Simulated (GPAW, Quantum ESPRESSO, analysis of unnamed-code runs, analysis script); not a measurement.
# Where As_N puts its levels in AlN (P6_3mc) (Quantum ESPRESSO)

Aim: transition levels and formation energies of As_N in AlN (P6_3mc), from a cell of 72 host atoms with 1 N taken out and 1 As put in.

Program: Quantum ESPRESSO 7.5. Level of theory: Quantum ESPRESSO plane-wave DFT, PBEsol, GBRV 1.5 PBEsol potentials. Results are calculated unless marked as measured.

## 1. The structure

The cell holds 72 atoms: 36 Al, 35 N and 1 As. Cell: a = 9.345 Å, b = 9.345 Å, c = 9.978 Å, α = 90.0°, β = 90.0°, γ = 120.0°. It derives from AlN (space group P6_3mc). Nearest the centre at fractional (0.556, 0.444, 0.440): As35 at 0.00 Å, Al58 at 1.89 Å, Al26 at 1.89 Å, Al34 at 1.89 Å, Al33 at 1.90 Å, N64 at 3.08 Å, N60 at 3.08 Å, N28 at 3.08 Å.

As a file:

```
CELL_PARAMETERS angstrom
9.34497 0.00000 0.00000
-4.67248 8.09298 0.00000
0.00000 0.00000 9.97783
ATOMIC_POSITIONS crystal
Al 0.22222 0.11111 0.24956
Al 0.11111 0.22222 0.49956
N 0.22222 0.11111 0.44044
N 0.11111 0.22222 0.19044
Al 0.22222 0.11111 0.74956
Al 0.11111 0.22222 0.99956
N 0.22222 0.11111 0.94044
N 0.11111 0.22222 0.69044
Al 0.22222 0.44444 0.24956
Al 0.11111 0.55556 0.49956
N 0.22222 0.44444 0.44044
N 0.11111 0.55556 0.19044
Al 0.22222 0.44444 0.74956
Al 0.11111 0.55556 0.99956
N 0.22222 0.44444 0.94044
N 0.11111 0.55556 0.69044
Al 0.22222 0.77778 0.24956
Al 0.11111 0.88889 0.49956
N 0.22222 0.77778 0.44044
N 0.11111 0.88889 0.19044
Al 0.22222 0.77778 0.74956
Al 0.11111 0.88889 0.99956
N 0.22222 0.77778 0.94044
N 0.11111 0.88889 0.69044
Al 0.55556 0.11111 0.24956
Al 0.44444 0.22222 0.49956
N 0.55556 0.11111 0.44044
N 0.44444 0.22222 0.19044
Al 0.55556 0.11111 0.74956
Al 0.44444 0.22222 0.99956
N 0.55556 0.11111 0.94044
N 0.44444 0.22222 0.69044
Al 0.55556 0.44444 0.24956
Al 0.44444 0.55556 0.49956
As 0.55556 0.44444 0.44044
N 0.44444 0.55556 0.19044
Al 0.55556 0.44444 0.74956
Al 0.44444 0.55556 0.99956
N 0.55556 0.44444 0.94044
N 0.44444 0.55556 0.69044
Al 0.55556 0.77778 0.24956
Al 0.44444 0.88889 0.49956
N 0.55556 0.77778 0.44044
N 0.44444 0.88889 0.19044
Al 0.55556 0.77778 0.74956
Al 0.44444 0.88889 0.99956
N 0.55556 0.77778 0.94044
N 0.44444 0.88889 0.69044
Al 0.88889 0.11111 0.24956
Al 0.77778 0.22222 0.49956
N 0.88889 0.11111 0.44044
N 0.77778 0.22222 0.19044
Al 0.88889 0.11111 0.74956
Al 0.77778 0.22222 0.99956
N 0.88889 0.11111 0.94044
N 0.77778 0.22222 0.69044
Al 0.88889 0.44444 0.24956
Al 0.77778 0.55556 0.49956
N 0.88889 0.44444 0.44044
N 0.77778 0.55556 0.19044
Al 0.88889 0.44444 0.74956
Al 0.77778 0.55556 0.99956
N 0.88889 0.44444 0.94044
N 0.77778 0.55556 0.69044
Al 0.88889 0.77778 0.24956
Al 0.77778 0.88889 0.49956
N 0.88889 0.77778 0.44044
N 0.77778 0.88889 0.19044
Al 0.88889 0.77778 0.74956
Al 0.77778 0.88889 0.99956
N 0.88889 0.77778 0.94044
N 0.77778 0.88889 0.69044
```

Screening for the image-charge correction: ε∞ = (4.51, 4.51, 4.73) along x, y and z, ε0 = (8.19, 8.19, 9.69) along x, y and z, from a response run on this crystal (DFPT, PBEsol, ph.x of Quantum ESPRESSO) at that run's own cell.

The cell's shortest repeat is 9.3 Å.

## 2. Quantum ESPRESSO: the charge states

Each charge needs its own total energy at its own relaxed structure. The first state starts from small random displacements of the atoms near the defect, and the others from the structure of a charge already relaxed. A uniform background keeps charged cells neutral.

Method: Quantum ESPRESSO plane-wave DFT, PBEsol, GBRV 1.5 PBEsol potentials. One state in full; the table below says how the others differ.

The input, pw.in:

```
&CONTROL
  calculation = 'relax'
  prefix = 'pwscf'
  outdir = './tmp'
  pseudo_dir = './pseudo'
  tprnfor = .true.
  disk_io = 'low'
  nstep = 70
  forc_conv_thr = 0.00097
  etot_conv_thr = 0.0001
/
&SYSTEM
  ibrav = 0
  nat = 72
  ntyp = 3
  ecutwfc = 40
  ecutrho = 324
  nbnd = 149
  occupations = 'fixed'
  nspin = 2
  starting_magnetization(1) = 0.1667
  starting_magnetization(2) = 0.1
  starting_magnetization(3) = 0.1
  tot_magnetization = 1
  tot_charge = -1
  nosym = .true.
/
&ELECTRONS
  conv_thr = 7d-08
  electron_maxstep = 100
  mixing_beta = 0.3
/
&IONS
  ion_dynamics = 'bfgs'
/
ATOMIC_SPECIES
Al    26.9815 al_pbesol_v1.uspp.F.UPF
N     14.0070 n_pbesol_v1.2.uspp.F.UPF
As    74.9216 as_pbesol_v1.uspp.F.UPF
CELL_PARAMETERS angstrom
   9.3449669907   -0.0000000009    0.0000000000
  -4.6724836458    8.0929788935    0.0000000000
   0.0000000000    0.0000000000    9.9778323650
ATOMIC_POSITIONS crystal
Al     0.2243929944    0.1117928229    0.2494378693
Al     0.1122928377    0.2228795002    0.4994011063
N      0.2167780281    0.1054346037    0.4404334141
[... 7 atom lines left out ...]
N      0.2167397179    0.4454246391    0.4405075666
[... 14 atom lines left out ...]
Al     0.4276655278    0.1883721448    0.5130567932
N      0.5549218819    0.1051339427    0.4405568615
[... 5 atom lines left out ...]
Al     0.5559721083    0.4444674762    0.2058145341
Al     0.4278051497    0.5727487158    0.5130626677
As     0.5559581702    0.4448075128    0.4334623261
[... 1 atom line left out ...]
Al     0.5559082872    0.4445967663    0.7439529028
[... 5 atom lines left out ...]
N      0.5550620419    0.7838090259    0.4404945751
[... 14 atom lines left out ...]
Al     0.8123320192    0.5729828698    0.5131533780
N      0.8954425507    0.4456011764    0.4404984232
[... 7 atom lines left out ...]
N      0.8952196186    0.7838670610    0.4404065223
[... 4 atom lines left out ...]
N      0.7782830826    0.8889761583    0.6902644795
K_POINTS crystal
1
0.25 0.25 0.25 1.0
```

The input, pp_potential.in:

```
&INPUTPP
  prefix = 'pwscf'
  outdir = './tmp'
  filplot = 'potential.dat'
  plot_num = 11
/
&PLOT
  nfile = 1
  filepp(1) = 'potential.dat'
  iflag = 3
  output_format = 6
  fileout = 'potential.cube'
/
```

The run is started by

```sh
> OMP_NUM_THREADS=1 mpirun -n 4 pw.x -in pw.in > pw.out
> OMP_NUM_THREADS=1 mpirun -n 4 pp.x -in pp_potential.in > pp_potential.out
```

The log of the run:

```text
[shortened: banners, details of potentials and solvers, and blank lines are left out]
     Message from routine setup:
     the system is metallic, specify occupations
     bravais-lattice index     =            0
     lattice parameter (alat)  =      17.6594  a.u.
     unit-cell volume          =    5092.3587 (a.u.)^3
     number of atoms/cell      =           72
     number of atomic types    =            3
     number of electrons       =       289.00 (up: 145.00, down: 144.00)
     number of Kohn-Sham states=          149
     kinetic-energy cutoff     =      40.0000  Ry
     charge density cutoff     =     324.0000  Ry
     scf convergence threshold =      7.0E-08
     mixing beta               =       0.3000
     number of iterations used =            8  plain     mixing
     energy convergence thresh.=      1.0E-04
     force convergence thresh. =      9.7E-04
     Exchange-correlation= SLA  PW   PSX  PSC
                           (   1   4  10   8   0   0   0)
     nstep                     =           70
     crystal axes: (cart. coord. in units of alat)
               a(1) = (   1.000000  -0.000000   0.000000 )
               a(2) = (  -0.500000   0.866025   0.000000 )
               a(3) = (   0.000000   0.000000   1.067723 )
     PseudoPot. # 1 for Al read from file:
     al_pbesol_v1.uspp.F.UPF
     Pseudo is Ultrasoft + core correction, Zval =  3.0
[...]
PseudoPot. # 2 for N  read from file:
     n_pbesol_v1.2.uspp.F.UPF
     Pseudo is Ultrasoft + core correction, Zval =  5.0
     PseudoPot. # 3 for As read from file:
     as_pbesol_v1.uspp.F.UPF
     Pseudo is Ultrasoft + core correction, Zval =  5.0
[...]
energy             old  =    -989.6819079203 Ry
     energy             new  =    -989.6819728437 Ry
     CASE: energy            _new < energy            _old
     new trust radius        =       0.0065384080 bohr
[...]
ATOMIC_POSITIONS (crystal)
Al               0.2225186228        0.1096591059        0.2519043978
[...]
Self-consistent Calculation
     iteration #  1     ecut=    40.00 Ry     beta= 0.30
     total energy              =    -989.68201098 Ry
     estimated scf accuracy    <       0.00001577 Ry
     total magnetization       =     1.00 Bohr mag/cell
[...]
iteration #  8     ecut=    40.00 Ry     beta= 0.30
[...]
k = 0.2500 0.4330 0.2341 ( 21770 PWs)   bands (ev):
    -7.8469  -7.5413  -7.4919  -7.3506  -7.0945  -6.9736  -6.6732  -6.6606
[...]
k = 0.2500 0.4330 0.2341 ( 21770 PWs)   bands (ev):
    -7.8356  -7.5317  -7.4796  -7.3349  -7.0815  -6.9540  -6.6644  -6.6474
[...]
highest occupied, lowest unoccupied level (ev):    11.0691   11.9806
!    total energy              =    -989.68201090 Ry
     estimated scf accuracy    <          5.7E-11 Ry
[...]
total magnetization       =     1.00 Bohr mag/cell
     absolute magnetization    =     1.05 Bohr mag/cell
     convergence has been achieved in   8 iterations
     Forces acting on atoms (cartesian axes, Ry/au):
     atom    1 type  1   force =    -0.00012534   -0.00001174   -0.00043700
[...]
Total force =     0.004103     Total SCF correction =     0.000011
[...]
bfgs converged in  22 scf cycles and  21 bfgs steps
[...]
End of BFGS Geometry Optimization
     Final energy             =    -989.6820108951 Ry
[...]
ATOMIC_POSITIONS (crystal)
Al               0.2225186228        0.1096591059        0.2519043978
[...]
JOB DONE.
```

Elapsed: 43 min, on 4 MPI ranks of Arm Neoverse V1, shared host; peak memory 2.3 GiB; 2.8 h of CPU time.

The runs, on 4 MPI ranks of Arm Neoverse V1, shared host:

```csv
charge,moment held (μB),k-points,occupations,outcome,force calls,largest force component (eV/Å),time
0,no spin,"one point at (¼, ¼, ¼)",fixed,converged,16,0.021,14 min
−1,1,"one point at (¼, ¼, ¼)",fixed,converged,22,0.022,43 min
+1,1,"one point at (¼, ¼, ¼)",fixed,converged,18,0.019,42 min
```

## 3. Corrections and levels

A charged cell interacts with its periodic copies and the background. The energy of a point charge, screened by the host's static dielectric constant, removes the leading part. The potential at far atoms (Gaussian weight of 0.7 Å), less the host's and less the model's, gives a shift, which enters times the charge.

The host is the defect-free supercell at the same k-points; band edges come from the unit cell, dense mesh. Chemical potentials: Al (fcc), As (grey arsenic (A7)) and N (N2 molecule), in the same program.

Quantum ESPRESSO, by state, in eV:

```csv
charge,moment (μB),"energy over the host, electrons at the valence top",point-charge term,shift at far sites,its spread,correction
0,0,-265.045,0.000,0.065,0.077,0.000
−1,1,-260.448,0.261,0.117,0.095,0.144
+1,1,-265.971,0.261,0.013,0.093,0.274
```

Potentials at atomic sites for charge −1, some of the atoms:

```csv
atom,"distance from the model charge, at the starting site (Å)",potential less the host's (eV),point-charge model (eV)
Al34,2.184,0.608,0.248
N27,3.165,-0.048,0.045
N40,3.185,-0.110,0.054
N60,3.216,0.186,0.050
Al9,3.643,0.167,-0.008
Al57,3.657,0.238,-0.010
N68,4.385,0.091,-0.064
Al5,4.429,-0.043,-0.067
Al42,4.791,-0.035,-0.046
N19,5.363,0.104,-0.062
N44,5.376,0.089,-0.086
Al70,5.683,-0.003,-0.112
N31,5.887,-0.124,-0.104
Al21,6.215,0.034,-0.110
N55,7.341,-0.005,-0.130
```

Levels between the charges obtained, the lowest state of each, in eV from the valence top:

```csv
level,corrected,uncorrected
(+1/0),0.652,0.925
(0/−1),4.741,4.597
```

Limit set by the element alone; other compounds of these elements are not counted. Chemical potentials from the elements' reference states: Al 0.00 eV, N -2.98 eV, As 0.00 eV. Formation energy by charge state (Al-rich; gap 4.08 eV):

```csv
charge,at valence top (eV),at conduction bottom (eV),correction included (eV)
+1,2.01,6.08,0.27
0,2.66,2.66,0.00
−1,7.40,3.33,0.14
```

```
Fermi level (eV)  lowest formation energy (eV)
            0.00                          2.01
            0.37                          2.38
            0.74                          2.66
            1.11                          2.66
            1.48                          2.66
            1.85                          2.66
            2.22                          2.66
            2.59                          2.66
            2.96                          2.66
            3.33                          2.66
            3.71                          2.66
            4.08                          2.66
```

Limit set by the element alone; other compounds of these elements are not counted. Chemical potentials from the elements' reference states: N 0.00 eV, Al -2.98 eV, As 0.00 eV. Formation energy by charge state (N-rich; gap 4.08 eV):

```csv
charge,at valence top (eV),at conduction bottom (eV),correction included (eV)
+1,4.99,9.07,0.27
0,5.64,5.64,0.00
−1,10.38,6.31,0.14
```

Fermi level (eV), lowest formation energy (eV) and a bar from the least value:
```
     0.00       4.99 
     0.37       5.36 #################
     0.74       5.64 ##############################
     1.11       5.64 ##############################
     1.48       5.64 ##############################
     1.85       5.64 ##############################
     2.22       5.64 ##############################
     2.59       5.64 ##############################
     2.96       5.64 ##############################
     3.33       5.64 ##############################
     3.71       5.64 ##############################
     4.08       5.64 ##############################
```

## 4. Results

| Item | Value |
| --- | --- |
| gap of the host | 4.08 eV |
| level (plus 1/0) | 0.65 eV above the valence top |
| formation energy at charge plus 1, Fermi level at the valence top, the exchanged atoms from their elements | 4.99 eV |
| formation energy at charge 0, Fermi level at the valence top, the exchanged atoms from their elements | 5.64 eV |

What this shows: With Quantum ESPRESSO, As_N has (+1/0) at 0.65 eV above the valence top, in a gap of 4.08 eV (charges −1 to +1 were run). The largest correction, 0.274 eV at charge +1, is 0.261 eV from the point charge and 0.013 eV from the shift. Of the steps between neighbouring charges, (0/−1) (4.74 eV) lies outside the gap. Where such a step puts a carrier into a host band, it costs more at these k-points than at the band edge (no band-filling term is applied), and its value means little; where the carrier stays bound, the too small gap or a large relaxation puts the step outside. At this k-point the host supercell misses the unit cell's energy on a dense mesh by 0.016 eV an atom, so the levels may move on a mesh. At charge +1, the highest that was run, a filled one-electron level stands about 0.7 eV above the valence top, so further levels may lie in the gap at charges that weren't run. The foreign element is taken from its own standard phase; compounds that it forms with the host's elements would lower its chemical potential, for oxides and fluorides by several eV, and raise these energies as much. The elemental reference is the N2 molecule, taken at 0 K, with no correction of the binding and no zero-point energy. Keep in mind: one k-point off the zone centre stands for the whole zone; PBEsol makes the gap too small and tends to spread out bound carriers.

[Logs are printed without paths, hosts, clocks, repeated set-up lines and the standing remarks that a program may print on its own settings, such as how far it seeks lower states.]

[Hosts, paths, dates, database ids (printed as entryN), source tags and the programs' standing remarks are cut or masked in the printed files.]

[Where a table of states has a column of steps, it counts the stored structures, which are thinned; the runs took as many ionic steps or more.]

[For some hosts the program warned that the k-mesh of the response run may be too coarse for force constants and the static dielectric constant; such warnings are not shown here.]
